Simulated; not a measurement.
# Monolayer Bi2Te3: surface electronic structure

Aim: the bands that angle-resolved photoemission would see on monolayer Bi2Te3, and the vacuum level.

Calculated with an electronic-structure code; DFT, r2SCAN, plane-wave PAW, default files, scalar-relativistic, in the first sound run; inputs show where later runs differ.

Report form: the programs' logs are mostly left out.

### 1. Starting point

It takes space group R-3m (No. 166, trigonal). Conventional cell: a = 4.386 Å, b = 4.386 Å, c = 30.497 Å, α = 90.00°, β = 90.00°, γ = 120.00°. Nearest to Bi lie 6 Te at 3.07 to 3.25 Å. Te has 3 Bi at 3.07 Å nearest. Nearest to Te lie 6 Bi at 3.25 Å. Farther neighbours and most contacts between anions are not listed.

### 2. The crystal that the slab is cut from

The crystal itself, as given and without relaxation, is the reference for what the surface changes.

File input.yaml:

```yaml
crystal:
  lattice:
    - [2.193, 1.2661291403, 10.1656666667]
    - [-2.193, 1.2661291403, 10.1656666667]
    - [0.0, -2.5322582807, 10.1656666667]
  atoms:
    - { symbol: Bi, position: [0.6, 0.6, 0.6] }
    - { symbol: Bi, position: [0.4, 0.4, 0.4] }
    - { symbol: Te, position: [0.7905, 0.7905, 0.7905] }
    - { symbol: Te, position: [0.2095, 0.2095, 0.2095] }
    - { symbol: Te, position: [0.0, 0.0, 0.0] }
kpoints:
  mp_grid: { grid: [8, 8, 8] }
scf:
  occupations: { method: fermi_dirac, width: 0.02 }
  n_extra_bands: 12
hamiltonian:
  xc: r2scan
  pseudopotentials: { kind: paw }
output:
  forces: true
  stress: true
  efg: { contact_densities: true }
  dos:
    projected: true
    de: 0.05
    e_range: [-30, 12]
    nscf_kmesh: { grid: [10, 10, 10] }
```

On the command line:

```sh
> dft run input.yaml --threads 4 --pin off --max-ram 12288MiB --backend cpu --events-out ev --progress --plain --runs-dir out
```

It took 29 s on 4 threads of AMD EPYC 9R14 (Zen 4), shared host; peak memory 1.3 GiB; 95 s of CPU time.

Numbers from this step:

```
free energy                                    : -45807.8520 eV
Fermi energy                                   : 9.487 eV
symmetry operations                            : 12
pressure                                       : 1.287 GPa
gap on the k-mesh                              : 0.5182 eV
zero of energy                                 : valence-band maximum
share of occupied states in no projected shell : 0.0038 of the occupied states in the window
```

Simulated valence spectra by photon energy, shown to 13 eV, since a deeper line would dwarf them at some energies; the 100 % can be that line's tail at the edge; this run's widths, added to any smearing of the DOS itself: Gaussian 0.1 eV, Lorentzian 0.05 eV plus 0.03 an eV of depth. The intensity by binding energy, zero at the valence-band maximum; values in % of the maximum within 13 eV:

```
binding energy (eV)  21.2 eV  60 eV  1486.7 eV  8047.8 eV
                 -1    0.700   4.34       1.21      0.840
                  0     2.25   5.78       2.80       1.97
                  1     97.8   70.7       98.5       66.5
                  2     74.1   65.0       69.7       51.5
                  3     96.4   89.8       85.1       67.7
                  4     79.6   75.5       68.8       54.7
                  5     40.6   43.6       34.4       28.4
                  6     2.23   9.59       3.34       2.72
                  7    0.869   9.56       2.74       2.40
                  8    0.863   12.2       5.13       5.42
                  9     3.01   23.7       19.0       22.7
                 10     9.33   55.1       56.9       69.5
                 11     6.37   76.2       67.1       78.2
                 12        -   58.1       60.1       75.1
```

Maxima picked by a test of local sharpness, so broad peaks and shoulders can be missing; peaks within 0.45 eV of a curve's cut are left out. Valence peaks, by row:

```
photon energy (eV)  binding energy (eV)  height (% of the maximum within 13 eV)  main shell  its share (%)
              21.2                10.19                                   10.13       Bi 6s           42.4
              21.2                4.991                                   40.99       Te 5p          58.15
              21.2                3.541                                   95.64       Te 5p          64.27
              21.2                2.991                                   97.26       Te 5p          65.07
              21.2                1.741                                   84.48       Te 5p          82.78
              21.2                1.091                                     100       Te 5p           90.1
              21.2               0.8407                                   97.81       Te 5p          90.13
                60                24.09                                   15471       Bi 5d            100
                60                11.24                                     100       Te 5s          70.51
                60                10.24                                   60.82       Te 5s          63.94
                60                4.991                                   43.95       Bi 6p          51.86
                60                3.491                                   89.21       Bi 6p           50.7
                60                2.941                                   90.59       Bi 6p           49.7
                60                2.191                                    66.2       Te 5p           42.1
                60                1.791                                   68.68       Te 5p          53.34
                60                1.091                                   72.56       Te 5p          66.38
                60               0.8407                                   69.76       Te 5p          67.55
              1487                24.09                                    1902       Bi 5d          99.97
              1487                11.99                                   60.22       Te 5s          53.05
              1487                11.24                                   86.72       Te 5s          82.81
              1487                10.19                                   63.19       Te 5s          62.65
              1487                4.991                                   34.69       Te 5p          67.16
              1487                3.491                                   83.11       Te 5p          72.22
              1487                2.991                                   85.89       Te 5p          72.01
              1487                1.741                                   81.94       Te 5p          83.39
              1487                1.091                                     100       Te 5p          88.04
              1487               0.8407                                   99.51       Te 5p          86.57
              8048                24.09                                   983.5       Bi 5d          99.95
              8048                12.04                                   75.37       Te 5s          47.13
              8048                11.24                                     100       Te 5s          80.79
              8048                10.19                                    77.1       Te 5s          57.78
              8048                4.991                                   28.64       Te 5p          46.96
              8048                3.491                                   66.04       Te 5p          52.47
              8048                2.991                                    68.3       Te 5p          52.28
              8048                1.741                                   57.51       Te 5p          68.59
              8048                1.091                                   66.86       Te 5p          76.03
              8048               0.8407                                   68.18       Te 5p          72.94
```

Recipe: projected DOS times atomic cross section and asymmetry factor (linear light, 10° from the polarisation), occupied states only, Fermi edge at 77 K, a Lorentzian width of 0.05 eV growing by 0.03 eV per eV of binding energy, and a resolution of 0.1 eV. Curves are cut 10 eV under the photon energy, above any shell that the free atom's threshold puts out of reach, or at the lower edge of the window: 11.2 eV at 21.2 eV, 25.6 eV at 60 eV, 25.6 eV at 1486.7 eV and 25.6 eV at 8047.8 eV. Matrix elements of the solid and inelastic losses aren't modelled, nor non-dipole terms, which matter above 3 keV.

Share of each shell in the spectrum's area (%), by photon energy:

```
shell  21.2 eV  60 eV  1486.7 eV  8047.8 eV
Bi 6s      2.4    0.1        2.7        7.0
Bi 6p     27.3    0.8        2.1        5.0
Bi 5d      0.0   97.4       79.5       67.6
Te 5s      0.2    0.9        6.1       11.3
Te 5p     70.0    0.8        9.6        9.1
```

Cross sections used, in Mb an electron:

```
shell  21.2 eV  60 eV  1486.7 eV  8047.8 eV
Bi 6s     0.44  0.022     5.5e-4     3.0e-5
Bi 6p      1.4  0.071     3.6e-4     1.7e-5
Bi 5d        -    3.4     0.0041     7.5e-5
Te 5s    0.034  0.061     8.4e-4     3.3e-5
Te 5p      1.4  0.050     6.2e-4     1.4e-5
```

### 3. Relaxing the atoms

System of this step: Bi2Te3. The cell holds 5 atoms: 3 Te and 2 Bi. Cell: a = 4.386 Å, b = 4.386 Å, c = 22.553 Å, α = 90.0°, β = 90.0°, γ = 120.0°. It derives from Bi2Te3. How the cell was made: sheets cut from a layered crystal; 1 sheet. Regions: L1, 1 atom (1 Te); L2, 1 atom (1 Bi); L3, 1 atom (1 Te); rest, 2 atoms (1 Bi and 1 Te). Vacuum lies along c.

Levels and vacuum steps follow bond lengths, so the atoms are relaxed first. A dispersion term is on.

File input.yaml:

```yaml
crystal:
  lattice:
    - [4.386, 0.0, 0.0]
    - [-2.193, 3.798387421, 0.0]
    - [0.0, 0.0, 22.5530903334]
  atoms:
    - { symbol: Te, position: [0.333333333, 0.666666667, 0.667451339] }
    - { symbol: Bi, position: [0.0, 0.0, 0.590148769] }
    - { symbol: Te, position: [0.666666667, 0.333333333, 0.5] }
    - { symbol: Bi, position: [0.333333333, 0.666666667, 0.409851231] }
    - { symbol: Te, position: [0.0, 0.0, 0.332548661] }
kpoints:
  mp_grid: { grid: [6, 6, 1] }
scf:
  occupations: { method: fermi_dirac, width: 0.02 }
  n_extra_bands: 8
hamiltonian:
  xc: r2scan
  pseudopotentials: { kind: paw }
  dispersion: d3bj
output:
  forces: true
  write_potential: true
  volumetric_format: []
relax:
  f_tol: 0.03
  max_steps: 45
```

The job ended after 17 s (4 threads; peak memory 1.6 GiB).

Step by step:

```
step  energy less that of the first step (eV)  largest force component (eV/Å)
   1                                   0.0000                          0.2296
   2                                   0.0009                          0.2409
   3                                  -0.0064                          0.0060
```

Relaxation step 2 was tried and not accepted.

Forces are held to the 12 operations that the run works with; a distortion that breaks them can't arise in this run.

The atoms that moved most (Å):

```
atom     dx     dy      dz  length
 Te1  0.000  0.000  -0.016   0.016
 Te5  0.000  0.000   0.016   0.016
 Bi4  0.000  0.000  -0.014   0.014
 Bi2  0.000  0.000   0.014   0.014
```

Final coordinates:

```xyz
5
Lattice="4.3860 0.0000 0.0000 -2.1930 3.7984 0.0000 0.0000 0.0000 22.5531" Properties=species:S:1:pos:R:3
Te    0.0000    2.5323   15.0371
Bi    0.0000    0.0000   13.3240
Te    2.1930    1.2661   11.2765
Bi    0.0000    2.5323    9.2291
Te    0.0000    0.0000    7.5160
```

Numbers from this step:

```
free energy                                                         : -45808.6095 eV
Fermi energy                                                        : 1.383 eV
gap on the k-mesh                                                   : 1.321 eV
ionisation potential, upper face                                    : 5.667 eV
upper vacuum level less the lowest empty level (Kohn–Sham affinity) : 4.346 eV
ionisation potential, lower face                                    : 5.667 eV
```

The relaxation ends 1.3 meV an atom lower, with a largest force component of 0.0060 eV/Å.

### 4. Layer-resolved bands, DOS and potential

The main run: bands along the zone's path, the projected DOS and the planar potential.

File input.yaml:

```yaml
crystal:
  lattice:
    - [4.386, 0.0, 0.0]
    - [-2.193, 3.798387421, 0.0]
    - [0.0, 0.0, 22.5530903334]
  atoms:
    - { symbol: Te, position: [0.3333333333, 0.6666666667, 0.6667427614] }
    - { symbol: Bi, position: [0.0, 0.0, 0.5907819536] }
    - { symbol: Te, position: [0.6666666667, 0.3333333333, 0.5] }
    - { symbol: Bi, position: [0.3333333333, 0.6666666667, 0.4092180464] }
    - { symbol: Te, position: [0.0, 0.0, 0.3332572386] }
kpoints:
  mp_grid: { grid: [6, 6, 1] }
scf:
  occupations: { method: fermi_dirac, width: 0.02 }
  n_extra_bands: 11
hamiltonian:
  xc: r2scan
  pseudopotentials: { kind: paw }
output:
  forces: true
  write_potential: true
  volumetric_format: []
  efg: { contact_densities: true }
  dos:
    projected: true
    de: 0.05
    e_range: [-30, 12]
    method: { smearing: { sigma: 0.12, scheme: gaussian } }
  eigenstates:
    kpoints:
      - [0.33333333, 0.33333333, 0.0]
      - [0.31666667, 0.31666667, 0.0]
      - [0.3, 0.3, 0.0]
      - [0.28333333, 0.28333333, 0.0]
      - [0.26666667, 0.26666667, 0.0]
      - [0.25, 0.25, 0.0]
      # [... 40 more points ...]
      - [0.36666667, 0.26666667, 0.0]
      - [0.35, 0.3, 0.0]
    e_range: [-8.0, 6.0]
    unfold:
      supercell_matrix: [[1, 0, 0], [0, 1, 0], [0, 0, 1]]
      layers:
        axis: 3
        edges: [0.155898, 0.438382, 0.438482, 0.561518, 0.561618, 0.844102]
```

Wall time 20 s (4 threads); peak memory 1.7 GiB; 66 s of CPU time.

Numbers from this step:

```
free energy                                                         : -45807.8439 eV
share of occupied states in no projected shell                      : 0.0039 of the occupied states in the window
ionisation potential, upper face                                    : 5.632 eV
upper vacuum level less the lowest empty level (Kohn–Sham affinity) : 4.347 eV
ionisation potential, lower face                                    : 5.632 eV
gap on the path                                                     : 1.285 eV
```

A(k,E), total over k along the path and E. Zero: valence-band maximum.

Ten even steps from '_' (0.01 eV⁻¹) to '@' (5.26 eV⁻¹), each cell a mean:
```
++++++++==--..____________________..--++==--------++==--==++
------------++==..______________..::::..--==++++++++====----
________::::..::++--..______..::--==++==--------::....______
==--::......::----++**==--==++++++--::..........____..::--==
--==**##****++++==::--==++==------====++++++++++++******++--
....____..::------****======++++++----------::::----::____..
________________..::--======--::..__________________________
____________________________________________________________
______________..::::....____........________________________
======--==++++++==++##%%%%%%####**++++++--::::::::----====++
::--==++==------==++++##@@%%++::::------++********++++==::::
::....____..--==++++%%%%##%%%%%%**++==--::................::
..::::------==******++------==**##==--==++++++++==----......
++==----++**++--==--..______..::::++**++++==::::::--==++++++
--==**++--::::==::______________::....----==********==------
++==::::--++==..__________________..::............::==++++++
--==++==::____________________________::::..______..::------
__________________________________________..::::::::..______
____________________________________________________________
____________________________________________________________
____________________________________________________________
____________________________________________________________
```
Columns: k along the path (Å⁻¹) from 0 to 2.26; rows upwards: E (eV) from -7.02 to 4.90.

A(k,E), top over k along the path and E. Zero: valence-band maximum.

Ten even steps from '0' (0.00 eV⁻¹) to '9' (2.22 eV⁻¹), each cell a mean:
```
444432000000000000233222233234
222222430000000002112344443322
000012114210000233443222211000
432111222454344442211000001234
346665554224443334445555556653
110012333554445543322222322001
000000001124443210000000000000
000000000000000000000000000000
000000011110001111000000000000
333234443456666653332211122333
123432223447985213234455443321
210001234587578765432111110012
122333355542223564345555433111
543356533210000214544322234555
335431132000000011123355553333
321123310000000001200111123333
333310000000000000011100001222
000000000000000000000011111000
000000000000000000000000000000
000000000000000000000000000000
000000000000000000000000000000
000000000000000000000000000000
```
Columns: k along the path (Å⁻¹) from 0 to 2.26; rows upwards: E (eV) from -7.02 to 4.90.

A(k,E), middle over k along the path and E. Zero: valence-band maximum.

Ten even steps from '0' (0.00 eV⁻¹) to '9' (1.55 eV⁻¹), each cell a mean:
```
666543100000000001476433465356
233333551000000013213566654432
000023125310001334544333211000
321111232454345553211000001223
224443333224543323333333344332
000001122443334332222222221000
000000001124442110000000000000
000000000000000000000000000000
000000012210001111000000000000
655456654689998886664322234566
235654445545554123446777876532
321001233368887632221111111123
011112444664445685212222221000
221245325410001325766422212222
125521363000000022133467763211
863247510000000002311111125679
456631000000000000033211112444
000000000000000000000233332100
000000000000000000000000000000
000000000000000000000000000000
000000000000000000000000000000
000000000000000000000000000000
```
Columns: k along the path (Å⁻¹) from 0 to 2.26; rows upwards: E (eV) from -7.02 to 4.90.

Peaks of A(k,E) at the labelled points: for each region the eleven nearest the zero at most, each over 6 % of that point's highest, and the highest may be left out; weight and spread sum the levels within three half widths or 0.3 eV, so near peaks share levels. Peaks of the spectral function, the first 40 of 84 rows:

```
point  weight on  E (eV)  A (1/eV)  weight near the peak  rms spread of levels (eV)
    K      total   -4.14     3.473                     1                          0
    K      total   -3.64     6.616                     2                          0
    K      total   -3.08     3.511                     1                          0
    K      total    -2.3     6.509                     2                          0
    K      total   -1.14     3.366                     1                          0
    K      total   -0.38     6.452                     2                          0
    K      total    2.28     3.363                     1                          0
    K      total    2.88     6.486                     2                          0
    K      total     4.2     3.391                     1                          0
    K      total    4.82     6.439                     2                          0
    K        top   -4.14     1.248                 0.368                          0
    K        top   -3.64     1.612                 0.473                          0
    K        top   -3.08     1.617                 0.477                          0
    K        top    -2.3     2.839                 0.876                          0
    K        top   -1.14     1.063                 0.314                          0
    K        top   -0.38     2.033                 0.629                          0
    K        top    2.28     1.458                 0.437                          0
    K        top    2.88     2.546                 0.784                          0
    K        top     4.2     1.237                 0.367                          0
    K        top    4.82     2.088                 0.647                          0
    K     middle   -4.14     0.975                 0.264                          0
    K     middle   -3.64     3.389                 1.053                          0
    K     middle   -3.08     0.277                 0.047                          0
    K     middle    -2.3     0.827                 0.247                          0
    K     middle   -1.14     1.238                 0.372                          0
    K     middle   -0.38     2.385                 0.742                          0
    K     middle    2.28     0.445                 0.126                          0
    K     middle    2.88     1.391                  0.43                          0
    K     middle     4.2     0.913                 0.266                          0
    K     middle    4.82     2.258                 0.705                          0
    Γ      total   -1.72     3.603                     1                          0
    Γ      total   -1.18     7.541                     4                      0.134
    Γ      total   -0.92     8.279                     5                      0.173
    Γ      total   -0.36     9.621                     3                      0.022
    Γ      total    1.32     3.624                     1                          0
    Γ      total    1.76     6.648                     2                          0
    Γ      total    2.74     9.003                     3                      0.028
    Γ        top   -1.72     1.017                 0.272                          0
    Γ        top   -1.18     2.459                 1.553                      0.131
    Γ        top   -0.92     3.701                 1.993                      0.164
```

(Continued in part 2 of 2.)

[Logs are printed without paths, hosts, clocks, repeated set-up lines and the standing remarks that a program may print on its own settings, such as how far it seeks lower states.]

[Hosts, paths, dates, database ids (printed as entryN), source tags and the programs' standing remarks are cut or masked in the printed files.]

[Maps of the electrostatic potential energy from the program leave out the sawtooth potential of an applied field or a dipole correction, so their vacuum need not be flat; work functions include it.]
